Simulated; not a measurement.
Entries from a set of simulations; values are calculated unless marked as measured.

```cif
data_gaas
_symmetry_space_group_name_H-M 'F-43m'
_symmetry_Int_Tables_number 216
_cell_length_a 5.7454
_cell_length_b 5.7454
_cell_length_c 5.7454
_cell_angle_alpha 90.000
_cell_angle_beta 90.000
_cell_angle_gamma 90.000
_cell_volume 189.65
loop_
_atom_site_label
_atom_site_type_symbol
_atom_site_symmetry_multiplicity
_atom_site_Wyckoff_symbol
_atom_site_fract_x
_atom_site_fract_y
_atom_site_fract_z
_atom_site_occupancy
Ga1 Ga 4 a 0.00000 0.00000 0.00000 1
As1 As 4 d 0.25000 0.25000 0.75000 1
_calc_subject 'Lattice dynamics of GaAs (F-43m)'
_calc_method 'DFT PBE, scalar-relativistic, plane waves, PAW'
_calc_program 'unnamed code'
_calc_settings_of_one_run 'cutoff 420 eV, 12×12×12 k-mesh, 4×4×4 q-mesh, Gaussian occupations, smearing width 0.02 eV'
_calc_cost '4 runs, 2.4 min in all on 4 threads of AMD EPYC 9R45, shared host (the runs of this entry)'
_calc_notes 'The program’s warnings: phonon interpolation lacks quadrupole term. The program warns that the interpolation holds no quadrupole term, so branches close to Γ can be off in this crystal. These are harmonic frequencies at zero temperature: anharmonic shifts, linewidths and thermal expansion are left out.'
_calc_space_group_after_relaxation_within_0p01_a 'F-43m'
_calc_volume_per_atom '23.7 Å³'
_calc_gap_on_the_k_mesh '0.161 eV'
_calc_highest_optical_mode_at_the_zone_centre_no_lo_to_term '252 cm⁻¹'
_calc_lowest_optical_zone_centre_mode '252 cm⁻¹'
_calc_lowest_mode_on_the_q_mesh_acoustic_modes_at_gamma_apart '49.5 cm⁻¹'
_calc_highest_frequency_on_the_path_or_at_a_solved_wavevector '269 cm⁻¹'
_calc_zero_point_energy_per_atom '31.7 meV'
_calc_heat_capacity_at_300_k '23.4 J/(mol atoms K)'
_calc_vibrational_entropy_at_300_k '34.0 J/(mol atoms K)'
_calc_debye_temperature_second_moment '345 K'
_calc_imaginary_modes_on_the_4x4x4_q_mesh 'none'
```

```cif
data_nacl
_symmetry_space_group_name_H-M 'Fm-3m'
_symmetry_Int_Tables_number 225
_cell_length_a 5.6020
_cell_length_b 5.6020
_cell_length_c 5.6020
_cell_angle_alpha 90.000
_cell_angle_beta 90.000
_cell_angle_gamma 90.000
_cell_volume 175.80
loop_
_atom_site_label
_atom_site_type_symbol
_atom_site_symmetry_multiplicity
_atom_site_Wyckoff_symbol
_atom_site_fract_x
_atom_site_fract_y
_atom_site_fract_z
_atom_site_occupancy
Na1 Na 4 a 0.00000 0.00000 0.00000 1
Cl1 Cl 4 b 0.50000 0.00000 0.00000 1
_calc_subject 'Lattice dynamics of NaCl (Fm-3m)'
_calc_method 'DFT PBEsol, scalar-relativistic, plane waves, PAW'
_calc_program 'unnamed code'
_calc_settings_of_one_run 'cutoff 420 eV, 8×8×8 k-mesh, 4×4×4 q-mesh, fixed occupations'
_calc_cost '4 runs, 25 s in all on 4 threads of AMD EPYC 9R45, shared host (the runs of this entry)'
_calc_notes 'The database entry behind the starting cell differs from later determinations by our own check (an axis about 0.4 % short against later determinations). These are harmonic frequencies at zero temperature: anharmonic shifts, linewidths and thermal expansion are left out.'
_calc_space_group_after_relaxation_within_0p01_a 'Fm-3m'
_calc_volume_per_atom '22.0 Å³'
_calc_gap_on_the_k_mesh '5.01 eV'
_calc_highest_optical_mode_at_the_zone_centre_no_lo_to_term '166 cm⁻¹'
_calc_lowest_optical_zone_centre_mode '166 cm⁻¹'
_calc_lowest_mode_on_the_q_mesh_acoustic_modes_at_gamma_apart '60.0 cm⁻¹'
_calc_highest_frequency_on_the_path_or_at_a_solved_wavevector '255 cm⁻¹'
_calc_zero_point_energy_per_atom '26.5 meV'
_calc_heat_capacity_at_300_k '23.9 J/(mol atoms K)'
_calc_vibrational_entropy_at_300_k '36.3 J/(mol atoms K)'
_calc_debye_temperature_second_moment '276 K'
_calc_imaginary_modes_on_the_4x4x4_q_mesh 'none'
```

[Logs are printed without paths, hosts, clocks, repeated set-up lines and the standing remarks that a program may print on its own settings, such as how far it seeks lower states.]

[Hosts, paths, dates, database ids (printed as entryN), source tags and the programs' standing remarks are cut or masked in the printed files.]
